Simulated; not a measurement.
# The interstitial N_i (void) in SiO2 (P3_121) at charge +1, part 2 of 2

Wanted: the geometry of N_i (void) at charge +1 in SiO2 (P3_121), and the states that it brings. We take a cell of 72 host atoms with 1 N put in.

Plane-wave PAW DFT, r2SCAN; relaxation and single points of a defect supercell at fixed charge in a uniform background.

So far: The starting structure; Relaxing the atoms, r2SCAN.

**3. Levels and charges at this geometry**

Level of this step: plane-wave PAW DFT, r2SCAN; single point of a charged defect supercell on the structure relaxed with r2SCAN; PAW set soft_1.

The relaxed structure is kept and the sampling changed to a 2×2×2 shifted mesh. This run also reports how far each state near the gap is spread.

The sampling is now a 2×2×2 shifted mesh.

The input, qp1.point/input.yaml:

```yaml
crystal:
  checkpoint: "../qp1.relax.run"
  host: checkpoint
total_charge: 1
basis:
  ecutwfc: 500
  xc_grid: 2
hamiltonian:
  xc: r2scan
  pseudopotentials: { kind: paw, paw: { folder: soft_1 } }
kpoints:
  mp_grid: { grid: [2, 2, 2], shift: [0.5, 0.5, 0.5] }
scf:
  occupations: { method: fermi_dirac, width: 0.01 }
  max_iter: 100
output:
  forces: true
  eigenvalues: true
  charged_corrections:
    epsilon: [2.49, 2.49, 2.52]
    static_epsilon: [4.64, 4.64, 4.86]
    defect_position: [1.0, 0.173454, 0.083333]
  eigenstates: { localisation: true }
  populations: true
  band_densities: [{ bands: [v1, v1] }, { bands: [c1, c1] }]
  write_density: true
  write_potential: true
  volumetric_format: npy
checkpoint:
  read: "../qp1.relax.run"
  write: "../qp1.point.run"
  compress: false
  write_wavefunctions: false
  write_every: 100000
```

Run with:

```sh
$ dft run input.yaml --threads 4 --pin off --max-ram 15073MiB --backend cpu --events-out ev --progress --plain --runs-dir out
```

Numbers of over 12 decimals in the logs are rounded to 6 here.

The log of the run:

```text
[...]
crystal.checkpoint: the structure is that of <dir>, a `relax` run, at its step 10: its result, under r2scan at a charge of 1 e; 73 atoms read, 0 with a starting moment; crystal.structure_sha256 for this input is
[...]
Crystal: 73 atoms, lattice volume = 908.797 Å³
Basis set: ecut = 500 eV, 23025 PW (Γ), exchange–correlation on 144×144×160 points (8 copies of the dense FFT grid, shifted against one another)
Bands: 267, of which v1, the nominal top of the filled ones, is band 194 counted from 1 (193 counted from 0)
Symmetry: 1 space group operations
[...]
k-points: 4 of 8 (time reversal used)
[...]
Stability of the state it starts from, as read at its close in the unpolarized treatment: not read negative (Ritz values of 1 − χ₀K, real part plus size of imaginary part, from 0.95 to 1.2, by its mixing steps under no symmetry)
[...]
SCF iter   4: F=-43104.583608 eV  HF=-43104.583608 eV  |F-HF|=9.74e-9  |Δ(HF+E_count)|=   4.36e-8  Δρ=1.85e-6  dr2=3.13e-8  dr2_τ=1.56e-9  ethr=2.58e-11  ⟨swp⟩=13.5  Hψ=9028  notcnv=0
SCF 1 converged in 4 iterations: F = -43104.583608 eV  dr2 = 3.13e-8
[...]
SCF converged after 4 iterations
Free energy (F): -43104.583608 eV
[...]
Internal energy: -43104.583608 eV  (E = F + TS)
E sigma→0 (E₀):  -43104.583608 eV
Fermi energy:    5.371861 eV
[...]
--- Forces (eV/Å), atoms counted from 1 ---
  atom   1  Si     0.01054656    -0.00126731     0.00044808
  atom   2  Si    -0.00657863    -0.00946747     0.00885789
  [... 3 atoms left out ...]
  atom   6  O      0.00930756     0.00978424    -0.00265999
  atom   7  O     -0.00527470    -0.00059327    -0.00748941
  [... 5 atoms left out ...]
  atom  13  O     -0.00149146    -0.00263630     0.01034518
  [... 25 atoms left out ...]
  atom  39  Si    -0.00350418    -0.00331439     0.00111993
  [... 4 atoms left out ...]
  atom  44  O      0.00485743     0.00615366    -0.00891524
  [... 9 atoms left out ...]
  atom  54  O     -0.00329389    -0.00341685    -0.00572231
  [... 4 atoms left out ...]
  atom  59  O      0.00085190     0.00148295     0.00424425
  [... 13 atoms left out ...]
  atom  73  N     -0.00046175    -0.00727856     0.00777489
  max |Σ_I F_I| component: 2.56e-3 eV/Å
[...]
F Makov-Payne    = n/a  (the rows are of the electrons' constant alone; dft place-levels tells what screens the charge)
[...]
--- Band table (eV) ---
[...]
[... further k-points left out ...]
--- Löwdin populations: 73 sites ---
  site symbol       q [e]
     0     Si      2.2028
     1     Si      2.1937
  [... 3 atoms left out ...]
     5      O      6.4751
     6      O      6.7845
  [... 5 atoms left out ...]
    12      O      6.7697
  [... 25 atoms left out ...]
    38     Si      2.2023
  [... 4 atoms left out ...]
    43      O      6.7696
  [... 9 atoms left out ...]
    53      O      6.4801
  [... 4 atoms left out ...]
    58      O      6.7846
  [... 13 atoms left out ...]
    72      N      5.1454
  spilling = 0.013394 (of n_electrons = 388.000000)
--- Band densities, each state counted as filled ---
  window                                       electrons  max residual (eV)  cut levels
  bands: [v1, v1]                               2.000000             3.3e-9           0
  bands: [c1, c1]                               2.000000             5.2e-5           0
```

It took 99 s on 4 threads of Intel Xeon Platinum 8259CL at 2.50GHz (Skylake/Cascade Lake), shared host; peak memory 5.6 GiB.

In the SCF lines HF is the Harris–Foulkes energy and dr2 the Hartree energy of the density residual, in eV; the loop may stop once dr2 is under the threshold and the program's other checks hold. Hψ counts applications of the Hamiltonian.

Under r2SCAN at a 2×2×2 shifted mesh the largest force component on this structure is 0.02 eV/Å.

States next to the filling edge at the first k-point, on the run's own zero (eigenstates.tsv). The participation number counts the atoms that a state is spread over, of 73; bands count from 0.

```
spin  band  energy (eV)  occupation  participation  largest share on  share
both   188        2.045        2.00           32.3               O23   0.06
both   189        2.084        2.00           27.8               O32   0.09
both   190        2.113        2.00           25.7               O72   0.08
both   191        2.176        2.00           26.9               O50   0.08
both   192        2.203        2.00           28.0               O22   0.06
both   193        3.764        2.00            1.9               N73   0.71
both   194        6.981        0.00            3.0               N73   0.54
both   195        8.528        0.00            3.5               N73   0.50
both   196        9.557        0.00           60.0               N73   0.03
both   197       10.144        0.00           48.7               O26   0.04
both   198       10.319        0.00           50.7               O41   0.04
```

Under r2SCAN at the first k-point of a 2×2×2 shifted mesh, the highest filled state is spread over 2 of 73 atoms, and the lowest empty one, 3.22 eV above it, is spread over 3 of 73 atoms.

Valence electrons by atom (Löwdin), nearest atoms first, with the excess over far atoms of the same element, which can also hold differences between inequivalent host sites (the log counts sites from 0):

```
atom  distance from the centre (Å)  electrons  excess
 N73                          0.44      5.145       -
  O6                          1.87      6.475  -0.312
 O54                          1.87      6.480  -0.307
  O7                          2.37      6.784  -0.003
 O59                          2.37      6.785  -0.003
 O44                          2.57      6.770  -0.018
 O13                          2.58      6.770  -0.018
Si39                          2.59      2.202   0.010
```

Smooth density of the highest filled band in the ac plane at fractional y = 0.173, through the centre, with atoms of Si and O and N within 0.45 Å of it.

Ten steps, logarithmic in the rise over the least value, from '_' (0.00 × 1e-1 Å⁻³) to '@' (9.99 × 1e-1 Å⁻³), each cell a mean:
```
....______________________________________........______
____..::::____________________________________..________
____..::..______________________________________________
________::..____________________________________________
________..______________________________________________
________________________________________________________
________________________________________________________
________________________________________________________
________________________________________________________
________________________________________________________
________________________________________________________
________________________________________________________
________________________________________________________
________________________________________________________
________________________________________________________
________________________________________________________
________________________________________________________
________________________________________________________
________________________________________________________
::______________________________________________::--====
==__..____....__________________________....__..==**%%%%
====--..__....__________________________....__::++##@@@@
++++==::______________________________________..--**##**
====--..__________________________________________......
```
Columns run along a (9.8 Å), rows up along c (10.8 Å). Atoms in or near the plane, at fractional coordinates: Si at (0.98, 0.33), O at (0.13, 0.39), O at (0.21, 0.10), O at (0.16, 0.88), O at (0.20, 0.61), O at (0.63, 0.40), O at (0.65, 0.88), O at (0.73, 0.61), N at (0.00, 0.08).

Smooth density of the lowest empty band in the ac plane at fractional y = 0.173, through the centre, with atoms of Si and O and N within 0.45 Å of it.

Ten steps, logarithmic in the rise over the least value, from '_' (0.00 × 1e-1 Å⁻³) to '@' (7.18 × 1e-1 Å⁻³), each cell a mean:
```
::..______________________________________________::::::
..________________________________________........____..
______....______________________..__....____..::::..____
______________________________________________......____
________________________________________________________
________________________________________________________
________________________________________________________
________________________________________________________
________________________________________________________
________________________________________________________
________________________________________________________
________________________________________________________
________________________________________________________
______....______________________________________________
______....______________________________________________
________________________________________________________
________________________________________________________
________________________________________________________
......________________________________________________..
----::..______________________________________________::
**++--..________________________________________..::::++
@@##==::__....__________________________________..--==%%
%%**==..__________________________________________..--##
==--::..________________________________________....::--
```
Columns run along a (9.8 Å), rows up along c (10.8 Å). Atoms in or near the plane, at fractional coordinates: Si at (0.98, 0.33), O at (0.13, 0.39), O at (0.21, 0.10), O at (0.16, 0.88), O at (0.20, 0.61), O at (0.63, 0.40), O at (0.65, 0.88), O at (0.73, 0.61), N at (0.00, 0.08).

Electrostatic potential energy in the ac plane at fractional y = 0.173, through the centre, with atoms of Si and O and N within 0.45 Å of it. With pseudopotentials it is smooth inside the atoms' cores, unlike the true potential.

Values in eV, 13 rows by 16 columns, each cell a mean:
```
  5   5  -3  -6  -4   5   7   6   6   3  -8 -10  -3   5   5   3
-15 -12 -24   1   7   7   1 -16 -13 -14 -26   0   7   7  -1 -19
-15   2   6  10   9   8  -2 -22 -18   1   5   9   9   7  -3 -19
  6   8  10  10   8   8   6   4   5   8  10  10   8   7   5   5
  9  10   5 -15  -4   7   8   9  10  10   8 -13 -14   5   8   9
  9   8   0 -21  -7   7   9  10  10   9   5 -18 -17   6   9   9
  9   6  -2 -12  -2   7   9   9   9   7   2  -5  -1   6   8   8
  0 -19 -15   2   5   7   2  -6  -1 -23 -17   3   5   6   1  -6
-18 -11  -3   9   9   6 -12 -30 -15  -4   2   9   9   5 -16 -30
 -4   6  10  10   9   7   1  -5   1   8  10  10   9   6  -3 -13
  6   9  10   6   6   8   8   9   9  10   9   7   8   8   7   5
-11   8   6 -21 -18   7   9  10  10   9   1 -18  -1   7   6 -18
 -1   8   3 -12 -10   5   9  10   9   7  -4 -22  -9   4   5  -8
```
Columns run along a (9.8 Å; values clipped at the 3rd and 97th percentile), rows up along c (10.8 Å). Atoms in or near the plane, at fractional coordinates: Si at (0.98, 0.33), O at (0.13, 0.39), O at (0.21, 0.10), O at (0.16, 0.88), O at (0.20, 0.61), O at (0.63, 0.40), O at (0.65, 0.88), O at (0.73, 0.61), N at (0.00, 0.08).

**4. What came out**

```json
{
  "charge": "+1",
  "total moment": "none, the run has no spin polarisation",
  "energy gained in the first finished relaxation of this state as set up": "5.12 eV, from the start as set up",
  "largest displacement from the places given at the start": "0.44 Å",
  "neighbours of N73": "O 1.58, O 1.59, O 2.67, O 2.67, O 2.67, Si 2.67, Si 2.67, O 2.68, Si 2.70, Si 2.71, Si 2.72, Si 2.72 Å",
  "highest filled state at the first k-point": "spread over 2 of 73 atoms",
  "lowest empty state at the first k-point": "3.22 eV above it, spread over 3 of 73 atoms"
}
```

What this shows: At charge +1 the cell relaxes by 5.12 eV from its start (a figure that depends in part on that start) in its first finished relaxation; after the last one (r2SCAN) atoms stand up to 0.44 Å from the places given at the start; at the first k-point the highest filled state is spread over 2 of 73 atoms and the lowest empty one lies 3.22 eV above it. The energy fell by 5.118 eV from the randomly displaced start; against the sites as typed, N73 ends farthest off, by 0.44 Å, once the mean shift is taken out. Limits: r2SCAN makes the gap too small and tends to spread out bound carriers.

[Logs are printed without paths, hosts, clocks, repeated set-up lines and the standing remarks that a program may print on its own settings, such as how far it seeks lower states.]

[Hosts, paths, dates, database ids (printed as entryN), source tags and the programs' standing remarks are cut or masked in the printed files.]

[A defect's name tells the site on which it was built; relaxed atoms can leave that site.]

[For some hosts the program warned that the k-mesh of the response run may be too coarse for force constants and the static dielectric constant; such warnings are not shown here.]
